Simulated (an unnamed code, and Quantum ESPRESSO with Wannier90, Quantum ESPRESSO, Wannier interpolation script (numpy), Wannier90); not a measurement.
# ZrH in the unnamed code and in Quantum ESPRESSO with Wannier90

Aim: run one cell of ZrH through two programs and see how far the Hall conductivities agree.

Program: unnamed code, and Quantum ESPRESSO with Wannier90. Level of theory: PBE, plane waves, spinors with spin–orbit coupling; Wannier interpolation. Results are calculated unless marked as measured.

### Step 1. Starting point

It takes space group I-4m2 (No. 119, tetragonal). The conventional cell has a = 3.288 Å, b = 3.288 Å, c = 5.009 Å, α = 90.00°, β = 90.00°, γ = 90.00°. Nearest to Zr lie 4 H at 2.07 Å. Nearest to H lie 4 Zr at 2.07 Å. Farther neighbours are not listed.

The cell is taken from the Materials Project. The cell comes from a database of computed structures and need not be a phase that has been made.

### Step 2. The state with spin–orbit coupling, the unnamed code

A spin Hall current needs spin–orbit coupling here, so the states are spinors from the start. The run fixes the density and the energy scale for the windows of the Wannier step. A path through the zone is solved too, as a test for the model.

Input file input.yaml:

```yaml
crystal:
  lattice:
    - [-1.643908, 1.643908, 2.504399]
    - [1.643908, -1.643908, 2.504399]
    - [1.643908, 1.643908, -2.504399]
  atoms:
    - { symbol: Zr, position: [0.0, 0.0, 0.0] }
    - { symbol: H, position: [0.75, 0.25, 0.5] }
kpoints:
  mp_grid: { grid: [9, 9, 9] }
  band_path:
    path:
      - [0.0, 0.0, 0.0]
      - [0.0, 0.0, 0.5]
      - [0.25, 0.25, 0.25]
      - [0.0, 0.5, 0.0]
      - [0.0, 0.0, 0.0]
      - [0.5, 0.5, -0.5]
    npoints: 15
scf:
  occupations: { method: fermi_dirac, width: 0.05 }
  n_extra_bands: 17
  max_iter: 120
hamiltonian:
  xc: pbe
magnetization:
  noncollinear: true
  spin_orbit: true
output:
  write_bands: true
  eigenvalues: true
checkpoint:
  write: ck
```

On the command line:

```
$ dft run input.yaml --threads 2 --pin off --max-ram 6144MiB --backend cpu --events-out ev --progress --plain --runs-dir out
```

Numbers of over 12 decimals in the logs are rounded to 6 here.

Output:

```text
scf.n_extra_bands = 17 over 13 filled bands (N_el = 13.0): the run solves 30 bands
Engine: dft, aarch64-unknown-linux-gnu
Pseudopotentials: kind: paw_fr
Pseudopotential: Zr, paw_fr, valence charge 12, recommended cutoff 420 eV (normal), Zr.paw#standard-fr
Pseudopotential: H, paw_fr, valence charge 1, recommended cutoff 420 eV (normal), H.paw#standard-fr
Functional definition: PBE
[...]
k-point 0: bands = [... 9 lower, 4.2334, 12.2420, 12.2420, 12.8570, 12.8570, 12.9107, 12.9107, 14.3698, ... 13 higher]
  k-point 1: bands = [... 9 lower, 4.5992, 11.8538, 11.8580, 12.5501, 12.5516, 13.0746, 13.0775, 14.4198, ... 13 higher]
  k-point 2: bands = [... 9 lower, 5.4913, 10.5802, 10.5813, 13.3657, 13.3697, 13.4804, 13.4929, 13.6845, ... 13 higher]
  k-point 74: bands = [... 9 lower, 6.7698, 9.5901, 9.5909, 11.9409, 11.9624, 16.0265, 16.0435, 16.5289, ... 13 higher]
[key lines of the parts left out:]
SCF converged after 7 iterations
Magnetization: |M| = 0.0000 μB,  M = (+0.0000, +0.0000, +0.0000) μB
Free energy (F): -4201.235197 eV
Fermi energy:    12.068145 eV
```

Run time: 8.9 s. Hardware: 2 threads of Arm Neoverse V2, shared host; peak memory 0.43 GiB.

Read from the output:

- Fermi energy: 12.07 eV

The run, held to time reversal, converged; its Fermi energy lies at 12.07 eV on this program's zero.

### Step 3. The Wannier set

Hall sums need up to millions of k-points, far too many to solve directly. Wannier functions carry the Hamiltonian from a coarse mesh to any point. States in the frozen window are kept exactly on the mesh, and the wide outer window gives the s and p orbitals states to project on.

Trial orbitals: Zr 5s, Zr 5p, Zr 4d and H 1s (20 spinor functions). The windows are counted from the Fermi energy of the run before: outer to 43.8 eV above it, frozen to 3.0 eV.

input.yaml, the sections that differ from step 2:

```yaml
kpoints:
  mp_grid: { grid: [9, 9, 9] }
checkpoint:
  read: ck
output:
  wannier:
    kmesh: [6, 6, 6]
    projections:
      - { species: Zr, l: s, shell: 5 }
      - { species: Zr, l: p, shell: 5 }
      - { species: Zr, l: d, shell: 4 }
      - { species: H, l: s, shell: 1 }
    seedname: w
    disentanglement: { window: [4.08, 55.87], frozen_window: [4.08, 15.07] }
# crystal, scf, hamiltonian, magnetization: as in step 2
```

Output:

```text
Zr: the file doesn't list 5p, so it is added from the neutral free atom; the dataset's partial waves leave at most 3.6e-4 of an orbital's norm unspanned inside its sphere
[...]
Crystal: 2 atoms, lattice volume = 27.072 Å³
Basis set: ecut = 420 eV, 549 PW (Γ)
Bands: 30, of which v1, the nominal top of the filled ones, is band 13 counted from 1 (12 counted from 0)
[...]
k-point 0: bands = [... 9 lower, 4.2334, 12.2420, 12.2420, 12.8570, 12.8570, 12.9107, 12.9107, 14.3698, ... 13 higher]
  k-point 1: bands = [... 9 lower, 4.5992, 11.8538, 11.8580, 12.5501, 12.5516, 13.0746, 13.0775, 14.4198, ... 13 higher]
  k-point 2: bands = [... 9 lower, 5.4913, 10.5802, 10.5813, 13.3657, 13.3696, 13.4804, 13.4929, 13.6845, ... 13 higher]
  k-point 74: bands = [... 9 lower, 6.7698, 9.5901, 9.5909, 11.9408, 11.9624, 16.0265, 16.0435, 16.5289, ... 13 higher]
[key lines of the parts left out:]
SCF converged after 2 iterations
Magnetization: |M| = 0.0000 μB,  M = (+0.0000, +0.0000, +0.0000) μB
Free energy (F): -4201.235197 eV
Fermi energy:    12.068141 eV
```

Run time: 27 s. Hardware: 2 threads; peak memory 0.82 GiB.

The run wrote the overlaps, projections and energies for the next step.

### Step 4. Interpolation on dense meshes

Now the model is summed over the zone. Several meshes show the convergence; the finer ones use the symmetry of the state to skip equivalent points.

A script picks the subspace from the projections, lowers the spread by a short descent, and takes spin and orbital operators from the orthonormalised projections. Pairs of states closer than 0.02 eV are damped in the spin and orbital sums (the key broadening serves the optics alone). Meshes are rounded to multiples of the Wannier mesh, and the results are averaged over the point group, which imposes its zeros and equalities. The tops of the windows are set anew from the energies on the Wannier mesh. 

Input file berry.in:

```
seed = w
model = projections
fermi_energy = 12.06814
temperature = 300
threads = 2
electrons = 5
meshes = 30 30 30  66 66 66  96 96 96
reduce_mesh = true
outer_window = 4.08 55.29
frozen_window = 4.08 15.07
subspace_iterations = 15
spread_steps = 150
start = atomic
broadening = 0.1
plane = -0.0 -0.5 -0.5  0 1 0  0 0 1
plane_points = 61
node_window = 0.2
node_mesh = 14
bands_file = bands.tsv
path = 0 0 0  -0 0 0.5  0.25 0.25 0.25  0 0.5 -0  0 0 0  0.5 0.5 -0.5
check_window = 1.5
```

On the command line:

```
$ python berry.py berry.in
```

Output:

```text
Wannier interpolation of Berry-phase quantities

 bands 66, functions 20, k-points 216 (6 6 6), neighbours 10
 states in the outer window: 50 to 57; frozen: 6 to 12
 subspace: Omega_I = 19.5824 A^2 after 15 iterations; least singular value of the projections 8.22e-02; spread descent 150 steps; share on the trial orbitals 0.9828
 total spread 24.5145 A^2
   n      centre (A)                     spread (A^2)
   1   -0.0048   -0.0937   -0.8833     1.2871
   2   -0.1214   -0.0402    0.8815     1.2971
   3   -0.2648    0.0590    0.8283     1.3045
   4    0.0549    0.1760   -0.8597     1.3055
   5    0.6246   -0.4867    0.2732     1.3204
   6    0.7059    0.5147    0.1571     1.2935
[...]
sums are averaged over 16 operations of the point group (8 with time reversal)
 Fermi level of the model for 5 electrons at 300 K: 12.0481 eV (-20 meV from the typed one)

 bands on the path within 1.5 eV of the Fermi level: miss against the run's own, r.m.s. 9.8 meV, largest 68 meV (608 levels)
 model ready after 26 s

 anomalous Hall conductivity at the Fermi level (S/cm)
   mesh            T = 0: yz          zx          xy    |  T: yz          zx          xy       seconds   points summed
   30   30   30          0.0         0.0         0.0  |         0.0         0.0         0.0       9.4     27000
   66   66   66          0.0         0.0         0.0  |         0.0         0.0         0.0       9.3     27216
   96   96   96          0.0         0.0         0.0  |         0.0         0.0         0.0      25.6     75384
 mesh 30 30 30: spin Hall z:xy x:yz y:zx     -59.4    -116.8    -117.1; orbital    3061.7    2234.1    3045.0; Nernst   0.000   0.000   0.000
 mesh 66 66 66: spin Hall z:xy x:yz y:zx     -56.3    -112.4    -115.4; orbital    3062.1    2234.2    3044.3; Nernst   0.000   0.000   0.000
 mesh 96 96 96: spin Hall z:xy x:yz y:zx     -56.7    -112.6    -114.9; orbital    3062.0    2234.1    3044.3; Nernst   0.000   0.000   0.000
 largest part removed by the averaging on the shifted mesh 30 30 30 (noise of model and mesh): ahc 1, shc 15, ohc 8

 at the Fermi level, T = 300 K: states below 5.000, density of states 1.450 /eV a cell
[...]
plasma energies xx yy zz (eV):    4.009    4.009    5.331
[...]
spin Hall conductivity ((hbar/e) S/cm); rows current, columns field
   x         0.0        0.0        0.0
             0.0        0.0     -112.6
             0.0      114.9        0.0
   y         0.0        0.0      112.6
             0.0        0.0        0.0
          -114.9        0.0        0.0
   z         0.0      -56.7        0.0
            56.7        0.0        0.0
             0.0        0.0        0.0
 orbital (atom-centred) Hall conductivity ((hbar/e) S/cm); rows current, columns field
   x         0.0        0.0        0.0
             0.0        0.0     2234.1
             0.0    -3044.3        0.0
   y         0.0        0.0    -2234.1
             0.0        0.0        0.0
          3044.3        0.0        0.0
   z         0.0     3062.0        0.0
         -3062.0        0.0        0.0
             0.0        0.0        0.0
 Berry curvature dipole D_ab:   0.0000  -0.0339   0.0000  -0.0339   0.0000   0.0000   0.0000   0.0000   0.0000

[...]
curvature map on 61 x 61 points: largest |Omega| x y z (A^2)       27.7       42.7       14.2

 touching points of neighbouring bands within 0.2 eV: 9 found (2 s; the search isn't exhaustive)
    k (fractional)              lower band  E-EF (eV)  Chern number
   0.0000   0.0000   0.0000        3       0.194 line or unresolved
  -0.0826  -0.0551   0.0399        3      -0.137 line or unresolved
  -0.2793  -0.2734   0.2838        5       0.190 line or unresolved
   0.0868  -0.4358   0.4049        5       0.171 line or unresolved
  -0.0468  -0.0156   0.0658        3       0.137 line or unresolved
   0.3333   0.3333  -0.3333        5      -0.068 line or unresolved
  -0.4690  -0.4566   0.4640        5      -0.002 line or unresolved
   0.5000   0.5000  -0.5000        5       0.017 line or unresolved
  -0.3333  -0.3333   0.3333        5      -0.068 line or unresolved

 done after 75 s
```

Run time: 75 s. Hardware: 2 threads; peak memory 0.74 GiB.

Counting electrons on the dense mesh moves the Fermi energy by -20 meV from the typed one; the mesh and smearing of the self-consistent run and the miss of the model all enter. All sums of the script use the moved value.

The model follows the run's bands within 1.5 eV of the Fermi energy to 9.8 meV r.m.s. and 68 meV at worst, inside the 50 and 400 meV that were set as limits.

On the meshes from coarse to fine the spin Hall component z:xy at 300 K reads -59, -56 and -57 (hbar/e) S/cm. The last step changes it by under 1 %, so at the Fermi energy the sum has settled for this model.

T = 300 K, mesh [96, 96, 96]. Table of spin Hall conductivity by shift of the Fermi energy, zero at the neutral filling; values in (hbar/e) S/cm:

```
shift of the Fermi energy (eV)   z:xy   x:yz   y:zx
                         -1.50     78   62.3   52.6
                         -1.40   91.8   47.8   51.9
                         -1.30   96.8     66   42.5
                         -1.20   95.5   87.9   41.1
                         -1.10     84    107   44.2
                         -1.00   77.4    112     48
                         -0.90    109    120     42
                         -0.80    141    110   36.3
                         -0.65  -21.2     55   46.7
                         -0.55  -76.9  -29.1     26
                         -0.45   -116   -101    1.1
                         -0.35   -126   -130  -65.9
                         -0.25   -110   -124   -113
                         -0.15  -87.4   -116   -130
                         -0.05  -61.5   -114   -117
                          0.00  -56.7   -113   -115
                          0.05  -58.3   -114   -114
                          0.15  -66.8   -124   -127
                          0.25  -83.6   -179   -191
                          0.35   -131   -238   -263
                          0.45   -248   -279   -309
                          0.55   -403   -375   -396
                          0.65   -487   -392   -438
                          0.80   -589   -413   -482
                          0.90   -596   -484   -560
                          1.00   -517   -566   -659
                          1.10   -451   -419   -495
                          1.20   -401   -230   -286
                          1.30   -375   -154   -213
                          1.40   -221    -96   -173
                          1.50  -55.8  -79.3   -160
```

### Step 5. Self-consistent run, Quantum ESPRESSO

The second program starts from the same cell.

Input file scf.in:

```
&control
  calculation = 'scf', prefix = 'w', outdir = './tmp', pseudo_dir = './pseudo'
/
&system
  ibrav = 0, nat = 2, ntyp = 2
  ecutwfc = 61
  occupations = 'smearing', smearing = 'fd', degauss = 0.003675
  nbnd = 31
  noncolin = .true., lspinorb = .true.
/
&electrons
  conv_thr = 1e-09, mixing_beta = 0.4, mixing_mode = 'plain', electron_maxstep = 100
/
CELL_PARAMETERS angstrom
 -1.64390800 1.64390800 2.50439900
 1.64390800 -1.64390800 2.50439900
 1.64390800 1.64390800 -2.50439900
ATOMIC_SPECIES
 Zr 1.0 Zr.upf
 H 1.0 H.upf
ATOMIC_POSITIONS crystal
 Zr 0.00000000 0.00000000 0.00000000
 H 0.75000000 0.25000000 0.50000000
K_POINTS automatic
 9 9 9 0 0 0
```

On the command line:

```
$ OMP_NUM_THREADS=1 mpirun -n 2 pw.x -nk 2 -in scf.in > scf.out
```

Output:

```text
[excerpt: banner, timings and solver notes left out]
Program PWSCF v.7.5 starts
     bravais-lattice index     =            0
     lattice parameter (alat)  =       6.4575  a.u.
     unit-cell volume          =     182.6901 (a.u.)^3
     number of atoms/cell      =            2
     number of atomic types    =            2
     number of electrons       =        13.00
     number of Kohn-Sham states=           31
[...]
Called by electrons:
     Called by c_bands:
     Called by *egterg:
     Called by h_psi:
     General routines
     Parallel routines
=------------------------------------------------------------------------------=
   JOB DONE.
=------------------------------------------------------------------------------=
=------------------------------------------------------------------------------=
   JOB DONE.
=------------------------------------------------------------------------------=
[key lines of the parts left out:]
!    total energy              =    -102.45675734 Ry
the Fermi energy is    12.1695 ev
convergence has been achieved in   9 iterations
```

Read from the output:

```
Fermi energy : 12.17 eV
```

The run, held to time reversal, converged; its Fermi energy lies at 12.17 eV on this program's zero.

### Step 6. Non-self-consistent run

This interface needs every point of a uniform mesh, without symmetry, and many empty states for the outer window.

Input file nscf.in:

```
&control
  calculation = 'nscf', prefix = 'w', outdir = './tmp', pseudo_dir = './pseudo', verbosity = 'low'
/
&system
  ibrav = 0, nat = 2, ntyp = 2
  ecutwfc = 61
  occupations = 'smearing', smearing = 'fd', degauss = 0.003675
  nbnd = 50
  noncolin = .true., lspinorb = .true.
  nosym = .true., noinv = .true.
/
&electrons
  conv_thr = 1e-09, mixing_beta = 0.4, mixing_mode = 'plain', electron_maxstep = 100, diago_full_acc = .true.
/
CELL_PARAMETERS angstrom
 -1.64390800 1.64390800 2.50439900
 1.64390800 -1.64390800 2.50439900
 1.64390800 1.64390800 -2.50439900
ATOMIC_SPECIES
 Zr 1.0 Zr.upf
 H 1.0 H.upf
ATOMIC_POSITIONS crystal
 Zr 0.00000000 0.00000000 0.00000000
 H 0.75000000 0.25000000 0.50000000
K_POINTS crystal
216
 0.0000000000 0.0000000000 0.0000000000 0.00462963
 0.0000000000 0.0000000000 0.1666666667 0.00462963
 0.0000000000 0.0000000000 0.3333333333 0.00462963
 ... (the rest of the uniform mesh)
```

On the command line:

```
$ OMP_NUM_THREADS=1 mpirun -n 2 pw.x -nk 2 -in nscf.in > nscf.out
```

Output:

```text
[excerpt: banner, timings and solver notes left out]
[banner, memory and clock lines left out]
     bravais-lattice index     =            0
     lattice parameter (alat)  =       6.4575  a.u.
     unit-cell volume          =     182.6901 (a.u.)^3
     number of atoms/cell      =            2
     number of atomic types    =            2
     number of electrons       =        13.00
     number of Kohn-Sham states=           50
     kinetic-energy cutoff     =      61.0000  Ry
     charge density cutoff     =     244.0000  Ry
[...]
Dense  grid:    11675 G-vectors     FFT dimensions: (  36,  36,  36)
     The potential is recalculated from file :
     ./tmp/w.save/charge-density
     Starting wfcs are   22 randomized atomic wfcs +   28 random wfcs
     Band Structure Calculation
     End of band structure calculation
     Number of k-points >= 100: set verbosity='high' to print the bands.
     the Fermi energy is    12.1566 ev
     (compare with:    12.1695 eV, computed in scf)
     XML data file, pseudopotentials, collected wavefunctions
```

### Step 7. Overlaps, projections and spin matrices

Overlaps between neighbouring points give spreads and the position operator; the spin matrices serve the spin current.

Input file pw2wan.in:

```
&inputpp
  outdir = './tmp', prefix = 'w', seedname = 'w'
  write_mmn = .true., write_amn = .true., write_spn = .true., spn_formatted = .true.
/
```

On the command line:

```
$ OMP_NUM_THREADS=1 mpirun -n 2 pw2wannier90.x -in pw2wan.in > pw2wannier90.out
```

Output:

```text
[excerpt: banner, timings and solver notes left out]
[banner, memory and clock lines left out]
     Reading nscf_save data
     ./tmp/w.save/
     IMPORTANT: XC functional enforced from input :
     Exchange-correlation= PBE
                           (   1   4   3   4   0   0   0)
     Any further DFT definition will be discarded
     Please, verify this is what you really want
     Reading collected, re-writing distributed wavefunctions
      Spin CASE ( non-collinear )
  Wannier mode is: standalone
  -----------------
  *** Reading nnkp
  -----------------
[...]
0.000000    0.000000    0.000000  1  1  1    1.000000
[... cut ...]
  *** Compute  A projections
  Number of local k points =      216
  AMN calculated
  ---------------
  *** Compute  M
  ---------------
  Number of local k points =      216
  MMN calculated
  ------------------
  *** Compute  Spin
  ------------------
  Number of local k points =      216
  SPIN calculated
  *** Orbital terms are not computed
  *** SHC terms are not computed
  ----------------
  *** Write bands
  ----------------
  *** Plot info is not printed
  *** Parity info is not printed
  ------------
  *** Stop pp
  ------------
     Internal routines:
     Internal routines:
```

(Part 1 of 2 ends here.)

[Logs and program files are shortened in this print: banners, set-up blocks, solver, clock and traceback lines can be left out without a mark of their own.]

[Logs are printed without paths, hosts, clocks, repeated set-up lines and the standing remarks that a program may print on its own settings, such as how far it seeks lower states.]

[Hosts, paths, dates, database ids (printed as entryN), source tags and the programs' standing remarks are cut or masked in the printed files.]

[Where a cell is said to come from a database of computed structures, the database is the Materials Project.]

[Lattice constants of own cells that a recipe calls measured were typed without a cited source.]
